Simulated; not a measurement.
# Cost against accuracy in the optics of WS2I2 (model structure)

How far do the settings move the optical read-outs of WS2I2 (model structure)? The structure is a model built here, which may or may not match a known phase.

Method: DFT, PBE, plane-wave PAW, default files, scalar-relativistic, independent-particle optical response without local fields.

## 1. Starting point

The cell holds 5 atoms: 1 W, 2 I and 2 S. Cell: a = 4.208 Å, b = 4.384 Å, c = 35.802 Å, α = 90.0°, β = 90.0°, γ = 90.0°. All O replaced by S in a single layer of WI2O2. Vacuum lies along c. The height across the vacuum is the one that the program set for its solve, not the one typed.

## 2. Relaxation

The structure was built or cut out here, so it is relaxed before any spectrum is computed.

This step: DFT, PBE, plane-wave PAW, default files, scalar-relativistic, relaxation.

Input file input.yaml:

```yaml
crystal:
  lattice:
    - [4.20843091, 0.0, 0.0]
    - [0.0, 4.38413773, 0.0]
    - [0.0, 0.0, 21.34500075]
  atoms:
    - { symbol: W, position: [0.0, 0.0, 0.5] }
    - { symbol: I, position: [0.0, 0.0, 0.64057105] }
    - { symbol: I, position: [0.0, 0.0, 0.35942895] }
    - { symbol: S, position: [0.5, 0.0, 0.5] }
    - { symbol: S, position: [0.0, 0.5, 0.5] }
  periodic: [true, true, false]
kpoints:
  mp_grid: { grid: [6, 6, 1] }
scf:
  occupations: { method: fermi_dirac, width: 0.05 }
hamiltonian:
  xc: pbe
  pseudopotentials: { kind: paw }
output:
  forces: true
  stress: true
relax:
  f_tol: 0.02
  max_steps: 50
  cell: {}
```

Run with:

```bash
> dft run input.yaml --threads 4 --pin off --max-ram 8192MiB --backend cpu --events-out ev --progress --plain --runs-dir out
```

Numbers of over 12 decimals in the logs are rounded to 6 here.

The log of the run:

```text
[...]
F+E_penalty+E_count = -27215.17719756 eV   max|allowed force component| = 1.303e-4 eV/Å   (the final SCF, on the basis selected at the relaxed cell)
  cell:  # Å, volume = 764.0033 Å³
    - [4.618420, 0, 0]
    - [0, 4.620565, 0]
    - [0, 0, 35.801957]
  atoms:
    - { symbol: W, position: [0, 0, 0.298098] }
    - { symbol: I, position: [0, 0, 0.375268] }
    - { symbol: I, position: [0, 0, 0.220928] }
    - { symbol: S, position: [0.5, 0, 0.298098] }
    - { symbol: S, position: [0, 0.500000, 0.298098] }
[key lines of the parts left out:]
SCF converged after 10 iterations
Free energy (F): -27215.177198 eV
Fermi energy:    -5.672158 eV
P = ½ c Tr σ = 0.0200 N/m
```

Run time: 43 s. Hardware: 4 threads of Intel Xeon Platinum 8488C (Sapphire Rapids), shared host; peak memory 1.3 GiB.

With the open boundary the program solves in a cell lengthened to 35.8 Å along the normal; volumes below are of that cell.

Relaxation path:

| step | energy less that of the first step (eV) | largest force component (eV/Å) | volume (Å³) |
| --- | --- | --- | --- |
| 1 | 0.0000 | 1.0093 | 660.56 |
| 2 | -1.1323 | 0.5805 | 711.84 |
| 3 | -1.3975 | 0.4944 | 748.45 |
| 4 | -1.4428 | 0.0229 | 768.73 |
| 5 | -1.4453 | 0.0004 | 764.41 |
| 6 | -1.4457 | 0.0003 | 764.00 |
| 7* | -1.4492 | 0.0001 | 764.00 |

Relaxation steps marked * repeat the geometry before them on a plane-wave basis chosen anew for their cell, so energy and pressure can jump there.

Forces are held to the 8 operations that the run works with; a distortion that breaks them can't arise in this run.

| cell as run | before | after | change |
| --- | --- | --- | --- |
| a (Å) | 4.208 | 4.618 | +9.7 % |
| b (Å) | 4.384 | 4.621 | +5.4 % |

The atoms that moved most (Å, along periodic axes as changes of fractional coordinates times the final cell, across vacuum about the mean position):

```
atom     dx     dy      dz  length
  I2  0.000  0.000  -0.238   0.238
  I3  0.000  0.000   0.238   0.238
```

The relaxed structure:

```xyz
5
Lattice="4.6184 0.0000 0.0000 0.0000 4.6206 0.0000 0.0000 0.0000 35.8020" Properties=species:S:1:pos:R:3
W     0.0000    0.0000   10.6725
I     0.0000    0.0000   13.4353
I     0.0000    0.0000    7.9097
S     2.3092    0.0000   10.6725
S     0.0000    2.3103   10.6725
```

The relaxation ends with a largest force component of 1.3e-4 eV/Å.

## 3. Spectrum

With the density converged, the vertical transitions are summed over the zone.

This step: DFT, PBE, plane-wave PAW, default files, scalar-relativistic, independent-particle optical response without local fields.

Input file input.yaml:

```yaml
crystal:
  lattice:
    - [4.6184203033, 0.0, 0.0]
    - [0.0, 4.6205645068, 0.0]
    - [0.0, 0.0, 20.53]
  atoms:
    - { symbol: W, position: [0.0, 0.0, 0.5] }
    - { symbol: I, position: [0.0, 0.0, 0.6345756345] }
    - { symbol: I, position: [0.0, 0.0, 0.3654243655] }
    - { symbol: S, position: [0.5, 0.0, 0.5] }
    - { symbol: S, position: [0.0, 0.5, 0.5] }
kpoints:
  mp_grid: { grid: [8, 8, 1] }
scf:
  occupations: { method: fermi_dirac, width: 0.1 }
hamiltonian:
  xc: pbe
  pseudopotentials: { kind: paw }
output:
  optics:
    e_range: [0, 10]
    de: 0.05
    sigma: 0.1
    drude_damping: 0.05
    nscf_kmesh: { grid: [12, 12, 1] }
    bands: { spectra_wanted_up_to: 10 }
```

The log of the run:

```text
[...]
Crystal: 5 atoms, lattice volume = 438.104 Å³
Basis set: ecut = 420 eV, 8573 PW (Γ)
Bands: 36, of which v1, the nominal top of the filled ones, is band 30 counted from 1 (29 counted from 0)
[...]
k-points: 25 of 64
[...]
SCF 1 converged in 10 iterations: F = -27215.230681 eV  dr2 = 9.45e-13
[...]
SCF converged after 10 iterations
Free energy (F): -27215.230681 eV
[...]
Fermi energy:    -1.690239 eV
[...]
(head of the table of spectra)
# intraband_term = drude
# n_periodic_directions = 2
# eps1_interband_at_0(xx yy zz xy xz yz) = 11.842720 11.817963 6.792556 0.000000 0.000000 0.000000
# eps1_interband_at_0_completed(xx yy zz) = 11.871993 11.847233 6.820987
# k_sum = mesh_cells
# eps2_relative_error = 0.0020
# drude_weight_relative_error = 0.0019
# eps1_interband_at_0_relative_error = 0.0037
# f_sum_interband_n_eff(xx yy zz) = 35.097402 35.097010 35.811070
# f_sum_interband_n_eff_momentum_only(xx yy zz) = 32.356247 32.354227 33.391444
# fermi_ev = -1.679947
# fermi_mp_grid = 12 12 1
# fermi_mp_shift = 0 0 0
# occupation_method = fermi_dirac
# smearing_width_ev = 1e-1
# drude_damping_ev = 5e-2
# drude_plasma_energy_squared_ev2(xx yy zz xy xz yz) = 2.763836 2.764724 0.000000 0.000000 0.000000 0.000000
# drude_plasma_energy_ev(xx yy zz) = 1.662479 1.662746 0.000000
# f_sum_intraband_n_eff(xx yy zz) = 0.878163 0.878445 0.000000
# f_sum_n_eff(xx yy zz) = 35.975565 35.975455 35.811070 of n_electrons = 60.000000
```

Elapsed: 1.7 min, on 4 threads; peak memory 2.7 GiB; 6.3 min of CPU time.

This step gave:

* bands summed: 92
* spectra valid up to: 16.12 eV
* program's estimate of the k-sum error in Im epsilon: 0.2 %
* electrons in the f-sum: 35.98

The absorbance of the free sheet, E ∥ x or y has structure finer than the step of the table below, so its rows give means over 0.5 eV, whole bins alone (the curve runs from 0.3 to 10 eV). Peaks (eV: height): 0.95: 21.5, 1.90: 9.49, 5.50: 8.81, 8.70: 13.4.

Table of absorbance of the free sheet, E ∥ x or y by photon energy; means over each step:

photon energy (eV), absorbance of the free sheet, E ∥ x or y (%) and a bar from the least value:
```
      1.0       15.2 ##############################
      1.5        7.9 ##############
      2.0        7.2 ############
      2.5        5.1 #######
      3.0        2.5 ##
      3.5        1.9 
      4.0        2.4 #
      4.5        3.2 ###
      5.0        6.8 ###########
      5.5        7.2 ############
      6.0        6.7 ###########
      6.5        6.0 #########
      7.0        5.8 #########
      7.5        6.9 ###########
      8.0       10.4 ###################
      8.5       12.2 #######################
      9.0       11.5 ######################
      9.5       11.6 ######################
```

## 4. Line width, 0.2 eV

Only the lines' width or shape changes, not the transitions.

input.yaml, as its differences from that of step 3:

```diff
@@ -22,3 +22,3 @@
     de: 0.05
-    sigma: 0.1
+    sigma: 0.2
     drude_damping: 0.05
```

The log of the run:

```text
[...]
Crystal: 5 atoms, lattice volume = 438.104 Å³
Basis set: ecut = 420 eV, 8573 PW (Γ)
Bands: 36, of which v1, the nominal top of the filled ones, is band 30 counted from 1 (29 counted from 0)
[...]
k-points: 25 of 64
[...]
SCF 1 converged in 10 iterations: F = -27215.230681 eV  dr2 = 9.45e-13
[...]
SCF converged after 10 iterations
Free energy (F): -27215.230681 eV
[...]
Fermi energy:    -1.690239 eV
[...]
(head of the table of spectra)
# intraband_term = drude
# n_periodic_directions = 2
[...]
# eps1_interband_at_0_completed(xx yy zz) = 11.242534 11.222317 6.887604
# k_sum = mesh_cells
# eps2_relative_error = 0.0009
# drude_weight_relative_error = 0.0019
# eps1_interband_at_0_relative_error = 0.0037
# f_sum_interband_n_eff(xx yy zz) = 35.371899 35.370881 36.066187
# f_sum_interband_n_eff_momentum_only(xx yy zz) = 32.497975 32.496394 33.526691
# fermi_ev = -1.679945
# fermi_mp_grid = 12 12 1
# fermi_mp_shift = 0 0 0
# occupation_method = fermi_dirac
# smearing_width_ev = 1e-1
# drude_damping_ev = 5e-2
[...]
# drude_plasma_energy_ev(xx yy zz) = 1.662508 1.662767 0.000000
# f_sum_intraband_n_eff(xx yy zz) = 0.878194 0.878467 0.000000
# f_sum_n_eff(xx yy zz) = 36.250093 36.249348 36.066187 of n_electrons = 60.000000
```

Elapsed: 2 min, on 4 threads; peak memory 2.6 GiB; 7.3 min of CPU time.

Numbers from this step:

| Quantity | Value |
| --- | --- |
| bands summed | 94 |
| spectra valid up to | 16.25 eV |
| program's estimate of the k-sum error in Im epsilon | 0.09 % |
| electrons in the f-sum | 36.25 |

The absorbance of the free sheet has structure finer than the step of the table below, so its rows give means over 0.25 eV, whole bins alone (the curve runs from 0.3 to 10 eV). Peaks (eV: height): base run 0.950: 21.5, 1.900: 9.49, 5.500: 8.81, 8.700: 13.4; line width, 0.2 eV 1.000: 17.3, 5.500: 7.64.

The runs together. The absorbance of the free sheet by photon energy; means over each step:

| photon energy (eV) | base run (%) | line width, 0.2 eV (%) |
| --- | --- | --- |
| 0.50 | 0.765 | 1.16 |
| 0.75 | 5.85 | 7.08 |
| 1.00 | 18.8 | 16.3 |
| 1.25 | 11.6 | 12.6 |
| 1.50 | 7.34 | 8.07 |
| 1.75 | 7.76 | 7.75 |
| 2.00 | 7.62 | 7.39 |
| 2.25 | 5.12 | 5.59 |
| 2.50 | 5.45 | 5.18 |
| 2.75 | 3.57 | 3.70 |
| 3.00 | 2.44 | 2.56 |
| 3.25 | 2.07 | 2.09 |
| 3.50 | 1.82 | 1.87 |
| 3.75 | 1.93 | 1.96 |
| 4.00 | 2.38 | 2.36 |
| 4.25 | 2.55 | 2.59 |
| 4.50 | 3.00 | 3.22 |
| 4.75 | 5.56 | 5.50 |
| 5.00 | 7.23 | 6.86 |
| 5.25 | 6.08 | 6.57 |
| 5.50 | 8.02 | 7.45 |
| 5.75 | 6.52 | 6.87 |
| 6.00 | 6.91 | 6.73 |
| 6.25 | 6.09 | 6.18 |
| 6.50 | 5.90 | 5.96 |
| 6.75 | 6.07 | 5.94 |
| 7.00 | 5.43 | 5.74 |
| 7.25 | 6.92 | 6.65 |
| 7.50 | 6.60 | 6.89 |
| 7.75 | 8.51 | 8.63 |
| 8.00 | 10.9 | 10.5 |
| 8.25 | 10.3 | 10.7 |
| 8.50 | 12.3 | 12.2 |
| 8.75 | 12.8 | 12.5 |
| 9.00 | 11.2 | 11.4 |
| 9.25 | 11.2 | 11.1 |
| 9.50 | 11.3 | 11.6 |
| 9.75 | 13.0 | 13.0 |

## 5. Coarser mesh, 6×6×1

A change of the response mesh tests the sum over the zone.

input.yaml, as its differences from that of step 4:

```diff
@@ -22,5 +22,5 @@
     de: 0.05
-    sigma: 0.2
+    sigma: 0.1
     drude_damping: 0.05
-    nscf_kmesh: { grid: [12, 12, 1] }
+    nscf_kmesh: { grid: [6, 6, 1] }
     bands: { spectra_wanted_up_to: 10 }
```

The log of the run:

```text
[...]
Crystal: 5 atoms, lattice volume = 438.104 Å³
Basis set: ecut = 420 eV, 8573 PW (Γ)
Bands: 36, of which v1, the nominal top of the filled ones, is band 30 counted from 1 (29 counted from 0)
[...]
k-points: 25 of 64
[...]
SCF 1 converged in 10 iterations: F = -27215.230681 eV  dr2 = 9.45e-13
[...]
SCF converged after 10 iterations
Free energy (F): -27215.230681 eV
[...]
Fermi energy:    -1.690239 eV
[...]
(head of the table of spectra)
# intraband_term = drude
# n_periodic_directions = 2
[...]
# eps1_interband_at_0_completed(xx yy zz) = 11.873577 11.849085 6.822292
# k_sum = mesh_cells
# eps2_relative_error = 0.0026
# drude_weight_relative_error = 0.0059
# eps1_interband_at_0_relative_error = 0.0037
# f_sum_interband_n_eff(xx yy zz) = 35.108575 35.107542 35.818163
# f_sum_interband_n_eff_momentum_only(xx yy zz) = 32.355497 32.353399 33.393872
# fermi_ev = -1.679984
# fermi_mp_grid = 6 6 1
# fermi_mp_shift = 0 0 0
# occupation_method = fermi_dirac
# smearing_width_ev = 1e-1
# drude_damping_ev = 5e-2
[...]
# drude_plasma_energy_ev(xx yy zz) = 1.662494 1.662746 0.000000
# f_sum_intraband_n_eff(xx yy zz) = 0.878178 0.878445 0.000000
# f_sum_n_eff(xx yy zz) = 35.986754 35.985987 35.818163 of n_electrons = 60.000000
```

Wall time 51 s (4 threads); peak memory 2 GiB; 3.1 min of CPU time.

Numbers from this step:

```
bands summed                                        : 92
spectra valid up to                                 : 16.12 eV
program's estimate of the k-sum error in Im epsilon : 0.26 %
electrons in the f-sum                              : 35.99
```

The absorbance of the free sheet has structure finer than the step of the table below, so its rows give means over 0.25 eV, whole bins alone (the curve runs from 0.3 to 10 eV). Peaks (eV: height): base run 0.950: 21.5, 1.900: 9.49, 5.500: 8.81, 8.700: 13.4; coarser mesh, 6×6×1 0.950: 21.5, 1.900: 9.50, 5.500: 8.81, 8.700: 13.4.

The runs together. The absorbance of the free sheet by photon energy; means over each step:

```csv
photon energy (eV),base run (%),"coarser mesh, 6×6×1 (%)"
0.50,0.765,0.765
0.75,5.85,5.85
1.00,18.8,18.8
1.25,11.6,11.6
1.50,7.34,7.34
1.75,7.76,7.76
2.00,7.62,7.62
2.25,5.12,5.12
2.50,5.45,5.45
2.75,3.57,3.57
3.00,2.44,2.44
3.25,2.07,2.07
3.50,1.82,1.82
3.75,1.93,1.93
4.00,2.38,2.38
4.25,2.55,2.56
4.50,3.00,3.00
4.75,5.56,5.56
5.00,7.23,7.23
5.25,6.08,6.07
5.50,8.02,8.02
5.75,6.52,6.52
6.00,6.91,6.91
6.25,6.09,6.09
6.50,5.90,5.90
6.75,6.07,6.07
7.00,5.43,5.43
7.25,6.92,6.93
7.50,6.60,6.60
7.75,8.51,8.51
8.00,10.9,10.9
8.25,10.3,10.3
8.50,12.3,12.3
8.75,12.8,12.8
9.00,11.2,11.2
9.25,11.2,11.2
9.50,11.3,11.3
9.75,13.0,13.0
```

## 6. One more variant

In this try the input is made faulty on purpose, to show what that does.

input.yaml, as its differences from that of step 5:

```diff
@@ -15,2 +15,3 @@
   occupations: { method: fermi_dirac, width: 0.1 }
+  max_iter: 60
 hamiltonian:
@@ -24,3 +25,4 @@
     drude_damping: 0.05
-    nscf_kmesh: { grid: [6, 6, 1] }
+    nscf_kmesh: { grid: [12, 12, 1] }
     bands: { spectra_wanted_up_to: 10 }
+    nbands: 2000
```

The log of the run:

```text
Error: YAML parse error: error: line 28 column 5: unknown field `nbands`, expected one of e_range, de, sigma, scheme, scissors, drude_damping, nscf_kmesh, kdotp_interpolation, bands, direct_gap_floor, off_mesh_gap_check, smearing_carriers
  --> <input>:28:5
   |
26 |     nscf_kmesh: { grid: [12, 12, 1] }
27 |     bands: { spectra_wanted_up_to: 10 }
28 |     nbands: 2000
   |     ^ unknown field `nbands`, expected one of e_range, de, sigma, scheme, scissors, drude_damping, nscf_kmesh, kdotp_interpolation, bands, direct_gap_floor, off_mesh_gap_check, smearing_carriers
```

Run time: 0.03 s. Hardware: 4 threads; peak memory 0.03 GiB.

The run ended with an error.

The program's message: “Error: YAML parse error: error: line 28 column 5: unknown field `nbands`, expected one of e_range, de, sigma, scheme, scissors, drude_damping, nscf_kmesh, kdotp_interpolation, bands, direct_gap_floor, …”

The change that led to it: output.optics.nbands = 2000.

The base run's input doesn't have this fault.

[end of part 1 of 2]

[Logs are printed without paths, hosts, clocks, repeated set-up lines and the standing remarks that a program may print on its own settings, such as how far it seeks lower states.]

[Hosts, paths, dates, database ids (printed as entryN), source tags and the programs' standing remarks are cut or masked in the printed files.]
